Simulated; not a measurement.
**CaSnO3 (R-3): band gap by G0W0 on LDA**

Wanted: the gap of CaSnO3 (R-3) with a many-body correction, and the time that it takes.

Main program and level: unnamed code; LDA, then G0W0 on it, plane waves, PAW.

### 1. Set-up

Symmetry: R-3, No. 148, trigonal system. The conventional cell has a = 5.487 Å, b = 5.487 Å, c = 15.287 Å, α = 90.00°, β = 90.00°, γ = 120.00°. Ca has 6 O at 2.29 to 2.57 Å nearest. Sn has 6 O at 2.01 to 2.06 Å nearest. O has 2 Sn at 2.01 to 2.06 Å and 2 Ca at 2.29 to 2.57 Å nearest. Farther neighbours and most contacts between anions are not listed.

The cell and positions come from the Crystallography Open Database and are kept as given unless a step says otherwise. The default PAW set here is soft_2. Its files were made with PBE.

### 2. Bands along the symmetry lines

Levels along a band path and on the mesh show where this functional puts the band edges.

This step: DFT, LDA, plane waves, PAW.

Contents of input.yaml:

```yaml
crystal:
  lattice:
    - [2.7435189152, 1.5839713842, 5.0955018022]
    - [-2.7435189152, 1.5839713842, 5.0955018022]
    - [0.0, -3.1679427685, 5.0955018022]
  atoms:
    - { symbol: Ca, position: [0.633, 0.633, 0.633] }
    - { symbol: Ca, position: [0.367, 0.367, 0.367] }
    - { symbol: Sn, position: [0.8447, 0.8447, 0.8447] }
    - { symbol: Sn, position: [0.1553, 0.1553, 0.1553] }
    - { symbol: O, position: [0.8, 0.04, 0.447] }
    - { symbol: O, position: [0.04, 0.447, 0.8] }
    - { symbol: O, position: [0.447, 0.8, 0.04] }
    - { symbol: O, position: [0.2, 0.96, 0.553] }
    - { symbol: O, position: [0.96, 0.553, 0.2] }
    - { symbol: O, position: [0.553, 0.2, 0.96] }
kpoints:
  mp_grid: { grid: [6, 6, 6] }
  band_path:
    path:
      - [[0.0, 0.0, 0.0], [-0.5, -0.5, -0.5], [-0.5, -0.23108797, -0.76891203]]
      - [[-0.23108797, 0.23108797, -0.5], [0.0, 0.0, -0.5], [0.0, 0.0, 0.0], [0.0, 0.36554398, -0.36554398]]
      - [[-0.36554398, 0.0, -0.63445602], [-0.5, 0.0, -0.5], [0.0, 0.0, 0.0]]
    npoints: 10
hamiltonian:
  xc: lda
scf:
  occupations: { method: fermi_dirac, width: 0.02 }
  n_extra_bands: 7
output:
  eigenvalues: true
  write_density: true
  write_potential: true
  elf: true
  volumetric_format: npy
```

Launch:

```sh
> dft run input.yaml --threads 3 --pin off --max-ram 64512MiB --backend cuda --events-out ev --progress --plain --runs-dir out --devices 1 --max-vram 24GiB  # rebuilt from the run's record
```

Numbers of over 12 decimals in the logs are rounded to 6 here.

The log of the run:

```text
scf.n_extra_bands = 7 over 42 filled bands (N_el = 84.0): the run solves 49 bands
GPUs: using 1 of 1 available (devices: 1).
Engine: dft, x86_64-unknown-linux-gnu
Pseudopotentials: kind: paw
Pseudopotential: Ca, paw, valence charge 10, recommended cutoff 420 eV (normal), Ca.paw
Pseudopotential: Sn, paw, valence charge 14, recommended cutoff 420 eV (normal), Sn.paw
Pseudopotential: O, paw, valence charge 6, recommended cutoff 420 eV (normal), O.paw
Functional definition: SPW92
  exchange = slater_x
  correlation = pw_c
device memory: the entry about to start is reckoned to put 5.1 GiB on a device that reports 66.7 GiB free (of which the cap on the GPU budget leaves the run 24.0 GiB)
GPU FFT provider: cuFFT
GPU libraries: cuBLAS 13.8.2, cuFFT 12.4.0, cuSOLVER 12.3.4
Crystal: 10 atoms, lattice volume = 132.860 Å³
Basis set: ecut = 420 eV, 2579 PW (Γ)
Bands: 49, of which v1, the nominal top of the filled ones, is band 42 counted from 1 (41 counted from 0)
Symmetry: 6 space group operations
Space group: R-3 (ITA 148), of the structure as read, at distance tolerance 5.1e-5 Å
k-points: 40 of 216
Non-local potential: Ca, projectors of the file, l = 0: 3, l = 1: 2, l = 2: 2
Non-local potential: Sn, projectors of the file, l = 0: 2, l = 1: 2, l = 2: 2, l = 3: 2
Non-local potential: O, projectors of the file, l = 0: 2, l = 1: 2, l = 2: 1
PAW form: soft (Blöchl's): semilocal exchange-correlation on the pseudo side does not see the compensation charge
PAW frozen core: Ca, regenerated for the run's functional, and the local potential with it (the file was generated under x = pbe(κ = 0.804, μ = 0.219515), c = pbe(β = 0.066725))
PAW frozen core: Sn, regenerated for the run's functional, and the local potential with it (the file was generated under x = pbe(κ = 0.804, μ = 0.219515), c = pbe(β = 0.066725))
PAW frozen core: O, regenerated for the run's functional, and the local potential with it (the file was generated under x = pbe(κ = 0.804, μ = 0.219515), c = pbe(β = 0.066725))
PAW one-centre angular grid: Ca, 110 points (default); XC on 64 Gauss nodes
PAW one-centre angular grid: Sn, 590 points (default); XC on 64 Gauss nodes
PAW one-centre angular grid: O, 110 points (default); XC on 64 Gauss nodes
Initial density: superposition of atomic densities (neutral atoms: chi_scale 0, normalization atom), corrected by the library's trained network
Initial wavefunctions: pseudopotential atomic-orbital guess
GPU buffer pool allocated for 91125 grid points (all kernels)
GPU transforms: local potential and band sums: pruned to the plane-wave sphere, on 45×45×45
Functional: x = slater, c = lda
SCF iter   1: F=—  HF=-18643.986835 eV  |F-HF|=—  |Δ(HF+E_count)|=         —  Δρ=1.64e-2  dr2=3.12e-1  ethr=1.77e-3  ⟨swp⟩=10.8  Hψ=9974  notcnv=0
preconditioner: auto → Resta (q_TF=auto, 2.528 Å⁻¹)  ε∞=3.8  [insulator: Δε(μ)=3.087 eV  Ē_g=17.227 eV  σ=0.020 eV  W_gap=1.00  n_scr=34 (ndim 8)  ℏωp=28.8 eV  f_vac=0.048  D(μ)=0.00/eV (n_scr^D=0)  ε∞_Penn≈3.8]
SCF iter   2: F=—  HF=-18643.903363 eV  |F-HF|=—  |Δ(HF+E_count)|=   8.35e-2  Δρ=4.85e-3  dr2=1.23e-2  ethr=3.71e-4  ⟨swp⟩=2.0  Hψ=3199  notcnv=0  defer=100
SCF iter   3: F=—  HF=-18643.899657 eV  |F-HF|=—  |Δ(HF+E_count)|=   3.71e-3  Δρ=2.07e-3  dr2=3.48e-3  ethr=1.47e-5  ⟨swp⟩=2.4  Hψ=3463  notcnv=0  defer=100
SCF iter   4: F=—  HF=-18643.898721 eV  |F-HF|=—  |Δ(HF+E_count)|=   9.36e-4  Δρ=7.59e-4  dr2=5.49e-4  ethr=4.14e-6  ⟨swp⟩=1.8  Hψ=1923  notcnv=0  defer=100
SCF iter   5: F=—  HF=-18643.898480 eV  |F-HF|=—  |Δ(HF+E_count)|=   2.41e-4  Δρ=1.22e-4  dr2=1.98e-5  ethr=6.54e-7  ⟨swp⟩=3.0  Hψ=3687  notcnv=0  defer=100
SCF iter   6: F=—  HF=-18643.898722 eV  |F-HF|=—  |Δ(HF+E_count)|=   2.42e-4  Δρ=1.50e-5  dr2=4.87e-7  ethr=2.36e-8  ⟨swp⟩=2.0  Hψ=3597  notcnv=0  defer=100
SCF iter   7: F=-18643.898722 eV  HF=-18643.898722 eV  |F-HF|=1.28e-9  |Δ(HF+E_count)|=   3.99e-8  Δρ=2.99e-6  dr2=1.53e-8  ethr=1.19e-10  ⟨swp⟩=10.2  Hψ=6423  notcnv=0
SCF 1 converged in 7 iterations: F = -18643.898722 eV  dr2 = 1.53e-8
  greatest PAW one-centre occupation: 0.998 electrons in one spin orbital (limit 2), on the Sn atom at site 2 (counted from 0), in its partial waves of l = 2
device memory: the entry about to start is reckoned to put 7.1 GiB on a device that reports 66.5 GiB free (of which the cap on the GPU budget leaves the run 24.0 GiB)
NSCF: frozen V_eff on 73 k-points, pencils in batches of 32, up to order 216
SCF converged after 7 iterations
Free energy (F): -18643.898722 eV
Harris-Foulkes:  -18643.898722 eV  (|F-HF|=1.28e-9)
Internal energy: -18643.898722 eV  (E = F + TS)
E sigma→0 (E₀):  -18643.898722 eV
Fermi energy:    9.026204 eV
--- Per-component energies (eV) ---
  E_band       = -392.554414
  E_kinetic    = 1992.326753
  E_local      = -5371.672074  (includes V_loc(G=0)·N_el)
  E_nonlocal   = 384.641638
  E_hartree    = 2399.589664
  E_xc         = -1462.601938
  E_vxc        = -1097.519410  (∫ρ·V_xc dr)
  E_paw        = -10529.072969  (= ΣΔE_a)
  E_vpaw       = -1099.529883  (= ΣTr[D̂ρ^β])
  E_aug_tail   = 0.014891  (compensation charges beyond the density's cutoff)
  E_ewald      = -6059.122345
  E_core_change = 1.997657  (= ΣΔE_core)
  E_smearing   = -0.000000  (= −TS)
  E_closure    = 0.000000  (closes the sum)
  Σ components = -18643.898722   (vs F -18643.898722, Δ=0.00e0)
--- Band table (eV; the first three rows and the last of 40) ---
  k-point 0: bands = [... 38 lower, 6.9839, 7.0036, 7.0333, 7.0333, 10.6192, 13.8417, 14.0751, 14.0751, ... 3 higher]
  k-point 1: bands = [... 38 lower, 6.9316, 6.9994, 7.1097, 7.2013, 11.1452, 13.6897, 13.8770, 13.9555, ... 3 higher]
  k-point 2: bands = [... 38 lower, 6.9971, 7.0966, 7.1422, 7.2316, 12.1968, 13.5273, 13.7149, 13.8905, ... 3 higher]
  k-point 39: bands = [... 38 lower, 7.1450, 7.1450, 7.1511, 7.1511, 12.0187, 13.7406, 14.2604, 14.2604, ... 3 higher]
```

Elapsed: 3 s, on 1 × NVIDIA H100 80GB HBM3 (shared by 3 runs) with 3 threads of AMD EPYC 7R13 (Zen 3), shared host; peak memory 1 GiB.

Numbers from this step:

* filled bands: 42
* gap: 3.240 eV
* valence top at: k = (0.167, 0.333, -0.167)
* conduction bottom at: Γ
* least direct gap: 3.586 eV

Over mesh and path the gap is 3.240 eV, from k = (0.167, 0.333, -0.167) to k = Γ. The least direct gap found is 3.586 eV, at k = Γ.

The electronic bands at the labelled points (eV, zero at the top of the highest nominally filled band):

```csv
point,band 39,band 40,band 41,band 42,band 43,band 44,band 45,band 46
Γ,-0.40,-0.38,-0.35,-0.35,3.24,6.46,6.70,6.70
halfway,-0.35,-0.35,-0.24,-0.24,3.90,6.37,6.75,6.75
T,-0.23,-0.23,-0.23,-0.23,4.64,6.36,6.88,6.88
halfway,-0.44,-0.30,-0.10,-0.08,5.00,6.32,6.61,6.76
H2,-0.36,-0.30,-0.26,-0.12,5.62,5.91,6.26,6.51
jump to H0,-0.36,-0.30,-0.26,-0.12,5.62,5.91,6.26,6.51
halfway,-0.39,-0.31,-0.15,-0.09,5.53,6.06,6.26,6.45
L,-0.36,-0.25,-0.23,-0.21,5.52,6.03,6.47,6.49
halfway,-0.41,-0.33,-0.25,-0.14,4.28,6.21,6.40,6.52
Γ,-0.40,-0.38,-0.35,-0.35,3.24,6.46,6.70,6.70
halfway,-0.35,-0.28,-0.19,-0.08,4.61,6.07,6.44,6.51
S0,-0.37,-0.31,-0.28,-0.10,5.66,5.90,6.11,6.56
jump to S2,-0.37,-0.31,-0.28,-0.10,5.66,5.90,6.11,6.56
halfway,-0.42,-0.40,-0.26,-0.17,5.60,5.76,6.19,6.62
F,-0.48,-0.42,-0.26,-0.22,5.52,5.73,6.43,6.47
halfway,-0.48,-0.41,-0.19,-0.04,4.37,6.05,6.51,6.73
Γ,-0.40,-0.38,-0.35,-0.35,3.24,6.46,6.70,6.70
```

Valence density in the ac plane of the conventional cell at fractional y = 0.000, with atoms of Ca and Sn and O within 0.2 Å of it. It is the smooth field of the valence electrons, not physical close to the nuclei.

Values in e/Å³, 24 rows by 15 columns, each cell a mean:
```
 0  0  0  0  0  0  0  0  0  0  0  0  0  0  0
 0  0  0  1  3  3  1  0  0  0  0  0  0  0  0
 3  1  1  2  4  4  2  0  0  0  0  0  0  1  2
13  6  1  1  1  1  0  0  0  0  0  0  1  3 10
 4  2  1  0  0  0  0  0  0  1  2  1  1  1  3
 0  0  0  0  0  0  0  0  1  3  6  5  1  0  0
 0  0  0  0  0  0  0  0  0  1  2  2  1  0  0
 2  1  0  0  0  0  0  0  0  0  0  0  0  1  1
 6  4  1  0  0  0  0  0  0  0  0  0  0  2  5
 3  2  1  0  2  4  3  1  0  0  0  0  0  1  3
 0  0  0  0  2  5  5  2  0  0  0  0  0  0  0
 0  0  0  0  0  1  1  0  0  0  0  0  0  0  0
 0  0  0  0  0  0  0  0  1  2  1  0  0  0  0
 1  0  0  0  0  0  0  1  4  6  4  1  0  0  0
 5  3  1  0  0  0  0  0  1  2  2  1  0  2  4
 5  3  1  0  0  0  0  0  0  0  0  0  0  2  5
 1  0  0  0  0  0  0  0  0  0  0  0  0  0  1
 0  0  1  2  4  3  1  0  0  0  0  0  0  0  0
 1  0  1  3  5  4  1  0  0  0  0  0  0  0  0
 7  3  1  1  1  1  0  0  0  0  0  0  0  2  6
11  5  1  0  0  0  0  0  0  1  1  1  1  2  9
 1  1  0  0  0  0  0  0  1  4  5  3  1  1  1
 0  0  0  0  0  0  0  0  0  1  2  1  0  0  0
 0  0  0  0  0  0  0  0  0  0  0  0  0  0  0
```
Columns run along a (5.5 Å), rows up along c (15.3 Å), edges of the conventional cell, whose origin can differ from the input's. Atoms in or near the plane, at fractional coordinates: Ca at (0.00, 0.37), Ca at (0.00, 0.63), Sn at (0.00, 0.16), Sn at (0.00, 0.84), O at (0.32, 0.24), O at (0.39, 0.57), O at (0.68, 0.76), O at (0.61, 0.43).

ELF in the ac plane of the conventional cell at fractional y = 0.000, with atoms of Ca and Sn and O within 0.2 Å of it. It is the smooth field of the valence electrons, not physical close to the nuclei.

Ten even steps from '_' (0.01) to '@' (0.84), each cell a mean:
```
____..==****==..______________
....++%%@@@@@@**..______......
..::==%%%%%%@@**..____....::..
____::--**##++::........::..__
....::..______..==##%%##++::..
........______--%%@@##%%%%==..
______________..++%%@@@@##::__
##**::__________..--==--::==##
@@@@**..==****==::______==@@@@
@@%%--==@@%%%%@@**::____::##@@
--..::##@@####@@++..________::
____..==**##**--::......______
__________....==**%%%%##--____
++--________==%%%%**%%@@==::==
@@@@**______--##@@@@@@++::##@@
@@@@##..______::--==--..--@@@@
++--::==**++--____________::++
__::**@@%%@@%%==______________
..::**@@##%%@@++..______......
__..::++##**==............::__
__..::....____::**%%%%**--..__
::::....______++@@@@%%@@**::::
______________--##@@@@%%**::..
________________..--==--..____
```
Columns run along a (5.5 Å), rows up along c (15.3 Å), edges of the conventional cell, whose origin can differ from the input's. Atoms in or near the plane, at fractional coordinates: Ca at (0.00, 0.37), Ca at (0.00, 0.63), Sn at (0.00, 0.16), Sn at (0.00, 0.84), O at (0.32, 0.24), O at (0.39, 0.57), O at (0.68, 0.76), O at (0.61, 0.43).

(Part 1 of 2 ends here.)

[Paths, hosts, dates, memory and timing lines, banners, echoed tables and standing remarks are left out of the program output.]

[Logs are printed without paths, hosts, clocks, repeated set-up lines and the standing remarks that a program may print on its own settings, such as how far it seeks lower states.]

[Runs of the session that timed out or met a known fault of the program may be left out.]

[Cells called generated may have been cut or substituted from an entry of the Crystallography Open Database or the Materials Project.]

[Hosts, paths, dates, database ids (printed as entryN), source tags and the programs' standing remarks are cut or masked in the printed files.]

[Where an RPA ε∞ is given, it is that of the G0W0 mesh and is not shown converged in it. Names of k-points follow the symmetry that the program found, which can be lower than the space group named. Band edges on a path are those of the sampled points; other points can move an edge, and change direct to indirect where valleys lie close.]

[Hybrid gaps are those of their k-mesh and are not shown converged in it.]
